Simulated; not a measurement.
# Tc of Y (P6_3/mmc) from its phonons

Aim: the phonon-mediated transition temperature of Y (P6_3/mmc) at ambient pressure, over a range of μ*. The cell shown first is a relaxed one, from steps not shown here.

Program: an electronic-structure code. Level of theory: DFT PBE, scalar-relativistic, plane waves, PseudoDojo norm-conserving pseudopotentials, in the first sound run; inputs show where later runs differ. Results are calculated unless marked as measured.

## Step 1: The cell after earlier relaxation steps

It takes space group P6_3/mmc (No. 194, hexagonal). Conventional cell: a = 3.659 Å, b = 3.659 Å, c = 5.669 Å, α = 90.00°, β = 90.00°, γ = 120.00°. Nearest to Y lie 12 Y at 3.54 to 3.66 Å.

## Step 2: Resistivity: PseudoDojo files

The run that gives the couplings also evaluates McMillan's and Allen and Dynes's formulas and, where asked, the Eliashberg equations, over a range of μ*.

Contents of input.yaml:

```yaml
crystal:
  lattice:
    - [3.6585422897, 0.0, 0.0]
    - [-1.8292711449, 3.1683905637, 0.0]
    - [0.0, 0.0, 5.6693969149]
  atoms:
    - { symbol: "Y", position: [0.3333333333, 0.6666666667, 0.25] }
    - { symbol: "Y", position: [0.6666666667, 0.3333333333, 0.75] }
kpoints:
  mp_grid: { grid: [15, 15, 10] }
hamiltonian:
  xc: pbe
  pseudopotentials: { kind: nc, accuracy: standard }
scf:
  occupations: { method: methfessel_paxton, width: 0.2 }
output:
  eigenvalues: true
phonons:
  method: dfpt
  qmesh: [3, 3, 2]
  temperatures: { t_max: 1000, t_step: 50 }
  qpath:
    path:
      - [[0.0, 0.0, 0.0], [0.5, 0.0, 0.0], [0.33333333, 0.33333333, 0.0], [0.0, 0.0, 0.0], [0.0, 0.0, 0.5], [0.5, 0.0, 0.5], [0.33333333, 0.33333333, 0.5], [0.0, 0.0, 0.5]]
      - [[0.5, 0.0, 0.5], [0.5, 0.0, 0.0]]
    npoints: 6
  electrical_resistivity:
    mesh: [24, 24, 12]
    temperatures: [20.0, 50.0, 80.0, 100.0, 150.0, 200.0, 273.0, 300.0, 400.0, 500.0, 600.0, 800.0]
  superconductivity: { mesh: [24, 24, 12], eliashberg_equations: false }
```

Command:

```sh
$ dft run input.yaml --threads 16 --pin off --max-ram 92160MiB --backend cuda --events-out ev --progress --plain --runs-dir out --max-vram 78GiB
```

Numbers of over 12 decimals in the logs are rounded to 6 here.

The log of the run:

```text
Engine: dft, aarch64-unknown-linux-gnu
Pseudopotentials: kind: nc
Pseudopotential: Y, nc, valence charge 11, recommended cutoff 979.609905 eV (normal), Y.nc.paw (PseudoDojo's, or run here from an input of PseudoDojo's; its table is named by hamiltonian.pseudopotentials.accuracy)
Functional definition: PBE
  parameter kappa = 0.804
  parameter beta = 0.066725
  exchange = pbe_x(kappa = kappa, mu = beta*pi^2/3)
  correlation = pbe_c(beta = beta)
[...]
Crystal: 2 atoms, lattice volume = 65.718 Å³
Basis set: ecut = 979.609905 eV, 4601 PW (Γ), exchange–correlation on 80×80×120 points (8 copies of the dense FFT grid, shifted against one another)
Bands: 15, of which v1, the nominal top of the filled ones, is band 11 counted from 1 (10 counted from 0)
Symmetry: 24 space group operations
k-points: 162 of 2250
Non-local potential: Y, projectors of the file, l = 0: 2, l = 1: 2, l = 2: 2
Initial density: superposition of atomic densities (chi_scale 0.1, normalization cell)
Initial wavefunctions: pseudopotential atomic-orbital guess
[...]
Functional: x = pbe(κ = 0.804, μ = 0.219515), c = pbe(β = 0.066725)
SCF iter   1: F=—  HF=-2220.397023 eV  |F-HF|=—  |Δ(HF+E_count)|=         —  Δρ=1.30e-2  dr2=1.79e-1  ethr=3.10e-3  ⟨swp⟩=4.7  Hψ=11336  notcnv=0
preconditioner: auto → Kerker (q_TF=auto, 2.273 Å⁻¹)  [metal: Δε(μ)=0.002 eV  Ē_g=2.593 eV  σ=0.200 eV  W_gap=0.01  n_scr=22 (ndim 8)  ℏωp=11.2 eV  f_vac=0.000  D(μ)=4.00/eV (n_scr^D=34)]
SCF iter   2: F=—  HF=-2220.370681 eV  |F-HF|=—  |Δ(HF+E_count)|=   2.63e-2  S|Δr|=    0.00e0  Δρ=8.56e-3  dr2=7.65e-2  ethr=8.15e-4  ⟨swp⟩=1.0  Hψ=3732  notcnv=0
[...]
SCF iter   9: F=-2220.354557 eV  HF=-2220.354557 eV  |F-HF|=0.00e0  |Δ(HF+E_count)|=  5.00e-12  S|Δr|=    0.00e0  Δρ=2.72e-8  dr2=3.07e-13  ethr=1.00e-12  ⟨swp⟩=8.3  Hψ=17843  notcnv=0
SCF 1 converged in 9 iterations: F = -2220.354557 eV  dr2 = 3.07e-13
[...]
NSCF: frozen V_eff on 162 k-points, pencils in batches of 32, up to order 60
[...]
NSCF: frozen V_eff on 162 k-points
[...]
DFPT response loops at q = (0, 0, 0) (fractional): preconditioner auto → Kerker (q_TF=auto, 2.273 Å⁻¹) (partly filled bands, converged f_vac=0.000); β = 1.00, the filter's whole step (`scf.mixing.beta` (0.50) is not read by the response loops under this deck's `scf.mixing.preconditioner`; to damp them name `kerker` or `kerker_dos`, under which they read `scf.mixing.beta`, and type it under 1.00, their step now; both keys bind the ground state too); Anderson in place of MSR1; while a model of the screening serves, it and β = 1 on shorter waves in the place of filter and β
[...]
NSCF: frozen V_eff on 162 k-points
[...]
DFPT response loops at q = (0, 0, -0.5) (fractional): mixed as the last ones told, above
[...]
DFPT response loops at q = (0, 0.333333, 0) (fractional): mixed as the last ones told, above
[...]
DFPT response loops at q = (0, 0.333333, -0.5) (fractional): mixed as the last ones told, above
[...]
DFPT response loops at q = (0.333333, 0.333333, 0) (fractional): mixed as the last ones told, above
[...]
DFPT response loops at q = (0.333333, 0.333333, -0.5) (fractional): mixed as the last ones told, above
[...]
SCF iter   1: F=—  HF=-2220.397023 eV  |F-HF|=—  |Δ(HF+E_count)|=         —  Δρ=1.30e-2  dr2=1.79e-1  ethr=3.10e-3  ⟨swp⟩=4.7  Hψ=11336  notcnv=0
SCF iter   2: F=—  HF=-2220.370681 eV  |F-HF|=—  |Δ(HF+E_count)|=   2.63e-2  S|Δr|=    0.00e0  Δρ=8.56e-3  dr2=7.65e-2  ethr=8.15e-4  ⟨swp⟩=1.0  Hψ=3732  notcnv=0
SCF iter   3: F=—  HF=-2220.354637 eV  |F-HF|=—  |Δ(HF+E_count)|=   1.60e-2  S|Δr|=    0.00e0  Δρ=1.19e-3  dr2=6.83e-4  ethr=3.48e-4  ⟨swp⟩=2.7  Hψ=4003  notcnv=0
SCF iter   4: F=—  HF=-2220.354634 eV  |F-HF|=—  |Δ(HF+E_count)|=   3.39e-6  S|Δr|=    0.00e0  Δρ=1.47e-4  dr2=1.19e-5  ethr=3.10e-6  ⟨swp⟩=2.1  Hψ=3678  notcnv=0
SCF iter   5: F=—  HF=-2220.354708 eV  |F-HF|=—  |Δ(HF+E_count)|=   7.42e-5  S|Δr|=    0.00e0  Δρ=3.46e-5  dr2=7.67e-7  ethr=5.39e-8  ⟨swp⟩=2.9  Hψ=4349  notcnv=0
[...]
SCF iter   7: F=—  HF=-2220.354557 eV  |F-HF|=—  |Δ(HF+E_count)|=   8.21e-9  S|Δr|=    0.00e0  Δρ=1.01e-6  dr2=3.78e-10  ethr=9.36e-11  ⟨swp⟩=2.3  Hψ=4126  notcnv=0
[...]
SCF 2 converged in 9 iterations: F = -2220.354557 eV  dr2 = 3.13e-13
[...]
SCF converged after 9 iterations
[...]
Hall coefficient in a weak field at 50 K (a third of the trace): -1.480e-10 m³/C (as a tensor it moves by 13.9 % between the two finest meshes); by each state's relaxation time: -1.376e-10 m³/C; by a constant relaxation time: -8.348e-11 m³/C
  mean free path at 80 K (of a tensor a third of its trace): 11.9 nm by what each carries, 10.6 by the Fermi surface alone
  Hall coefficient in a weak field at 80 K (a third of the trace): -1.230e-10 m³/C (as a tensor it moves by 16.3 % between the two finest meshes); by each state's relaxation time: -1.118e-10 m³/C; by a constant relaxation time: -8.279e-11 m³/C
  mean free path at 100 K (of a tensor a third of its trace): 8.45 nm by what each carries, 7.62 by the Fermi surface alone
  Hall coefficient in a weak field at 100 K (a third of the trace): -1.154e-10 m³/C (as a tensor it moves by 17.3 % between the two finest meshes); by each state's relaxation time: -1.050e-10 m³/C; by a constant relaxation time: -8.243e-11 m³/C
  mean free path at 150 K (of a tensor a third of its trace): 5.05 nm by what each carries, 4.59 by the Fermi surface alone
  Hall coefficient in a weak field at 150 K (a third of the trace): -1.079e-10 m³/C (as a tensor it moves by 18.8 % between the two finest meshes); by each state's relaxation time: -9.866e-11 m³/C; by a constant relaxation time: -8.155e-11 m³/C
  mean free path at 200 K (of a tensor a third of its trace): 3.65 nm by what each carries, 3.32 by the Fermi surface alone
  Hall coefficient in a weak field at 200 K (a third of the trace): -1.054e-10 m³/C (as a tensor it moves by 19.2 % between the two finest meshes); by each state's relaxation time: -9.663e-11 m³/C; by a constant relaxation time: -8.064e-11 m³/C
  mean free path at 273 K (of a tensor a third of its trace): 2.62 nm by what each carries, 2.38 by the Fermi surface alone
  Hall coefficient in a weak field at 273 K (a third of the trace): -1.039e-10 m³/C (as a tensor it moves by 19.2 % between the two finest meshes); by each state's relaxation time: -9.570e-11 m³/C; by a constant relaxation time: -7.917e-11 m³/C
  mean free path at 300 K (of a tensor a third of its trace): 2.37 nm by what each carries, 2.15 by the Fermi surface alone
  Hall coefficient in a weak field at 300 K (a third of the trace): -1.036e-10 m³/C (as a tensor it moves by 19.1 % between the two finest meshes); by each state's relaxation time: -9.562e-11 m³/C; by a constant relaxation time: -7.855e-11 m³/C
  mean free path at 400 K (of a tensor a third of its trace): 1.76 nm by what each carries, 1.59 by the Fermi surface alone
  Hall coefficient in a weak field at 400 K (a third of the trace): -1.032e-10 m³/C (as a tensor it moves by 18.4 % between the two finest meshes); by each state's relaxation time: -9.578e-11 m³/C; by a constant relaxation time: -7.594e-11 m³/C
  mean free path at 500 K (of a tensor a third of its trace): 1.40 nm by what each carries, 1.25 by the Fermi surface alone
  Hall coefficient in a weak field at 500 K (a third of the trace): -1.028e-10 m³/C (as a tensor it moves by 17.5 % between the two finest meshes); by each state's relaxation time: -9.586e-11 m³/C; by a constant relaxation time: -7.283e-11 m³/C
  mean free path at 600 K (of a tensor a third of its trace): 1.17 nm by what each carries, 1.04 by the Fermi surface alone
  Hall coefficient in a weak field at 600 K (a third of the trace): -1.019e-10 m³/C (as a tensor it moves by 16.5 % between the two finest meshes); by each state's relaxation time: -9.542e-11 m³/C; by a constant relaxation time: -6.942e-11 m³/C
  mean free path at 800 K (of a tensor a third of its trace): 0.885 nm by what each carries, 0.767 by the Fermi surface alone
  Hall coefficient in a weak field at 800 K (a third of the trace): -9.807e-11 m³/C (as a tensor it moves by 14.8 % between the two finest meshes); by each state's relaxation time: -9.177e-11 m³/C; by a constant relaxation time: -6.231e-11 m³/C
  the resistivity times a path that all electrons share, by the Fermi surface of the deck's mesh alone (a third of the trace): 1.233e-15 Ω·m²
  not converged in the mesh (λ; λ_tr; the resistivity at 20 K by 22.44 %; the resistivity at 50 K by 15.80 %; the resistivity at 80 K by 14.87 %; the resistivity at 100 K by 14.54 %; the resistivity at 150 K by 13.70 %; the resistivity at 200 K by 12.80 %; the resistivity at 273 K by 11.49 %; the resistivity at 300 K by 11.01 %; the resistivity at 400 K by 9.34 %; the resistivity at 500 K by 7.84 %; the resistivity a [...]
  vibrations of 18 cells: unjudged by the run; compare a larger repeat
  the changes of the potential over all sites missed a rigid shift's by 0.00 % (the site terms' by 0.00 %)
  at the force constants' own smearing the fine mesh and the k-points of their solves give squared frequencies that differ by 1.0 % of the larger at the most, at (0.3333, 0.3333, 0)
--- Superconductivity: potentials and phonons of a 3×3×2 supercell ---
  pairing by harmonic phonons, in the closed forms alone; spin fluctuations are left out, and so is spin–orbit coupling
           mesh         λ    ħω_log (meV)  μ* declared at (meV)
       24×24×12    0.5799          11.280               12.170
        12×12×6    0.5676          11.228               12.120
          6×6×3    0.5365          11.211               12.044
  λ by the species' shares of the modes' patterns: Y 0.5799
  transition temperature on the deck's mesh (K), isotropic and anisotropic, restricted to the Fermi surface (FSR) and over the full bandwidth (FBW), and the last with the density of states resolved in a narrower window:
        μ*   McMillan   Allen–Dynes      iso. FSR      iso. FBW    aniso. FSR    aniso. FBW  narrow window
      0.08      3.335         3.428             -             -             -             -              -
      0.10      2.694         2.762             -             -             -             -              -
      0.12      2.116         2.165             -             -             -             -              -
      0.13      1.852         1.894             -             -             -             -              -
      0.14      1.607         1.641             -             -             -             -              -
      0.16      1.171         1.194             -             -             -             -              -
      0.20      0.526         0.535             -             -             -             -              -
  not judged without the Eliashberg equations: between neighbouring meshes, the two finest first, λ moves by 2.11 % and 5.49 %
  vibrations of 18 cells: unjudged by the run; compare a larger repeat
  the changes of the potential over all sites missed a rigid shift's by 0.00 % (the site terms' by 0.00 %)
  at the force constants' own smearing the fine mesh and the k-points of their solves give squared frequencies that differ by 1.0 % of the larger at the most, at (0.3333, 0.3333, 0)
```

The job ended after 72 s (1 × NVIDIA GB200 with 16 threads of Arm Neoverse V2, shared host; peak memory 4.9 GiB).

The column dr2 measures how far the density is from self-consistency, as an energy; F and HF (Harris–Foulkes) agree once it is small.

This step gave:

```
volume per atom                                                                : 32.86 Å³/atom
metallic on mesh                                                               : yes
gap on the k-mesh                                                              : 0 eV
zero-point energy                                                              : 0.03819 eV/cell
share of imaginary modes in the plain interpolation between solved wavevectors : 0
highest frequency, solved or plainly interpolated                              : 151.6 cm⁻¹
Debye temperature (second moment)                                              : 197 K
resistivity at 300 K                                                           : 56.81 μΩ cm, mean of the axes
coupling constant λ                                                            : 0.5799
density of states at the Fermi level                                           : 1.892 states/eV a spin and cell
log mean phonon energy ħω_log                                                  : 11.28 meV
transport coupling constant λ_tr                                               : 0.6506, 0.6506, 0.6612 (xx, yy, zz)
Drude plasma energy                                                            : 3.273, 3.273, 4.998 eV (xx, yy, zz)
resistivity times mean free path                                               : 15.32, 15.32, 6.354 × 10⁻¹⁶ Ω m² (xx, yy, zz)
second-moment phonon energy ħω₂                                                : 12.17 meV
coupling λ by branch                                                           : 0.145, 0.12, 0.0965, 0.0851, 0.0763, 0.0578 (branches by rank of frequency)
```

Transition temperatures:

| μ* | McMillan Tc (K) | Allen–Dynes Tc (K) |
| --- | --- | --- |
| 0.08 | 3.33 | 3.43 |
| 0.1 | 2.69 | 2.76 |
| 0.12 | 2.12 | 2.17 |
| 0.13 | 1.85 | 1.89 |
| 0.14 | 1.61 | 1.64 |
| 0.16 | 1.17 | 1.19 |
| 0.2 | 0.526 | 0.535 |

## Step 3: Electron–phonon run: finite displacements

Finite displacements in a supercell are the other road to force constants and couplings; here with the base functional.

This step: DFT PBE, scalar-relativistic, plane waves, PAW; PAW set soft_1.

input.yaml: that of step 2 with these lines changed.

```diff
@@ -2,5 +2,5 @@
   lattice:
-    - [3.6585422897, 0.0, 0.0]
-    - [-1.8292711449, 3.1683905637, 0.0]
-    - [0.0, 0.0, 5.6693969149]
+    - [3.6582882501, 0.0, 0.0]
+    - [-1.829144125, 3.168170559, 0.0]
+    - [0.0, 0.0, 5.6683703876]
   atoms:
@@ -12,3 +12,3 @@
   xc: pbe
-  pseudopotentials: { kind: nc, accuracy: standard }
+  pseudopotentials: { kind: paw, paw: { folder: soft_1 } }
 scf:
@@ -18,4 +18,4 @@
 phonons:
-  method: dfpt
-  qmesh: [3, 3, 2]
+  method: fd
+  supercell: [3, 3, 2]
   temperatures: { t_max: 1000, t_step: 50 }
```

The log of the run:

```text
[...]
Crystal: 36 atoms, lattice volume = 1182.544 Å³
Basis set: ecut = 420 eV, 23137 PW (Γ), exchange–correlation on 150×150×160 points (8 copies of the dense FFT grid, shifted against one another)
Bands: 270, of which v1, the nominal top of the filled ones, is band 198 counted from 1 (197 counted from 0)
Symmetry: 432 space group operations
k-points: 15 of 125
[...]
SCF iter   1: F=—  HF=-138552.881713 eV  |F-HF|=—  |Δ(HF+E_count)|=         —  Δρ=4.13e-8  dr2=1.79e-11  ethr=1.00e-12  ⟨swp⟩=3.0  Hψ=10178  notcnv=0
[...]
SCF iter   2: F=-138552.881713 eV  HF=-138552.881713 eV  |F-HF|=5.82e-11  |Δ(HF+E_count)|=  2.91e-11  S|Δr|=    0.00e0  Δρ=2.58e-8  dr2=7.52e-12  ethr=1.00e-12  ⟨swp⟩=3.5  Hψ=7678  notcnv=0
SCF 1 converged in 2 iterations: F = -138552.881713 eV  dr2 = 7.52e-12
[...]
concurrent solve slots: 13 of 16 are kept, ahead of what memory takes: no pass of the eigensolver takes more rounds on 13
[...]
Symmetry: 2 space group operations
k-points: 39 of 125 (time reversal used)
[...]
iter 1 solved again at ethr=2.05e-8 eV; its pass at ethr=3.10e-3 eV (dr2=8.11e-5 eV) is discarded
[...]
SCF iter   2: F=—  HF=-138552.882228 eV  |F-HF|=—  |Δ(HF+E_count)|=   6.42e-5  S|Δr|=    0.00e0  Δρ=1.15e-5  dr2=7.17e-6  ethr=2.05e-8  ⟨swp⟩=1.2  Hψ=9386  notcnv=0  defer=40
[...]
SCF iter   9: F=-138552.881702 eV  HF=-138552.881702 eV  |F-HF|=0.00e0  |Δ(HF+E_count)|=  2.91e-11  S|Δr|=    0.00e0  Δρ=3.48e-9  dr2=7.51e-13  ethr=1.00e-12  ⟨swp⟩=5.0  Hψ=30215  notcnv=0
SCF 2 converged in 9 iterations: F = -138552.881702 eV  dr2 = 7.51e-13
[...]
SCF iter   9: F=-138552.881701 eV  HF=-138552.881701 eV  |F-HF|=0.00e0  |Δ(HF+E_count)|=    0.00e0  S|Δr|=    0.00e0  Δρ=3.76e-9  dr2=4.57e-13  ethr=1.00e-12  ⟨swp⟩=4.2  Hψ=13640  notcnv=0
SCF 3 converged in 9 iterations: F = -138552.881701 eV  dr2 = 4.57e-13
[...]
Crystal: 2 atoms, lattice volume = 65.697 Å³
Basis set: ecut = 420 eV, 1267 PW (Γ), exchange–correlation on 50×50×80 points (8 copies of the dense FFT grid, shifted against one another)
Bands: 15, of which v1, the nominal top of the filled ones, is band 11 counted from 1 (10 counted from 0)
[...]
SCF iter   1: F=—  HF=-7697.430600 eV  |F-HF|=—  |Δ(HF+E_count)|=         —  Δρ=1.38e-2  dr2=1.91e-1  ethr=3.10e-3  ⟨swp⟩=4.7  Hψ=10189  notcnv=0
[...]
SCF 4 converged in 8 iterations: F = -7697.382317 eV  dr2 = 3.11e-11
[...]
SCF converged after 2 iterations
[...]
vibrations of 18 cells: unjudged by the run; compare a larger repeat
[...]
--- Superconductivity: potentials and phonons of a 3×3×2 supercell ---
[...]
mesh         λ    ħω_log (meV)  μ* declared at (meV)
       24×24×12    0.5829          11.269               12.159
        12×12×6    0.5708          11.217               12.109
          6×6×3    0.5391          11.199               12.032
  λ by the species' shares of the modes' patterns: Y 0.5829
[...]
0.08      3.380         3.475             -             -             -             -              -
      0.10      2.735         2.805             -             -             -             -              -
      0.12      2.153         2.204             -             -             -             -              -
      0.13      1.888         1.930             -             -             -             -              -
      0.14      1.640         1.676             -             -             -             -              -
      0.16      1.199         1.223             -             -             -             -              -
      0.20      0.544         0.553             -             -             -             -              -
[...]
vibrations of 18 cells: unjudged by the run; compare a larger repeat
[...]
```

Elapsed: 62 s, on 1 × NVIDIA GB200 with 16 threads; peak memory 4.6 GiB.

Numbers from this step:

* volume per atom: 32.85 Å³/atom
* zero-point energy: 0.03815 eV/cell
* highest frequency, solved or plainly interpolated: 151.5 cm⁻¹
* resistivity at 300 K: 57 μΩ cm, mean of the axes
* coupling constant λ: 0.5829
* log mean phonon energy ħω_log: 11.27 meV
* transport coupling constant λ_tr: 0.6539, 0.6539, 0.6646 (xx, yy, zz)
* Drude plasma energy: 3.277, 3.277, 5 eV (xx, yy, zz)
* resistivity times mean free path: 15.29, 15.29, 6.354 × 10⁻¹⁶ Ω m² (xx, yy, zz)
* second-moment phonon energy ħω₂: 12.16 meV
* coupling λ by branch: 0.145, 0.12, 0.0972, 0.0854, 0.0765, 0.058 (branches by rank of frequency)

Transition temperatures:

| μ* | McMillan Tc (K) | Allen–Dynes Tc (K) |
| --- | --- | --- |
| 0.08 | 3.38 | 3.47 |
| 0.1 | 2.73 | 2.81 |
| 0.12 | 2.15 | 2.2 |
| 0.13 | 1.89 | 1.93 |
| 0.14 | 1.64 | 1.68 |
| 0.16 | 1.2 | 1.22 |
| 0.2 | 0.544 | 0.553 |

[end of part 1 of 2]

[Logs are printed without paths, hosts, clocks, repeated set-up lines and the standing remarks that a program may print on its own settings, such as how far it seeks lower states.]

[Hosts, paths, dates, database ids (printed as entryN), source tags and the programs' standing remarks are cut or masked in the printed files.]
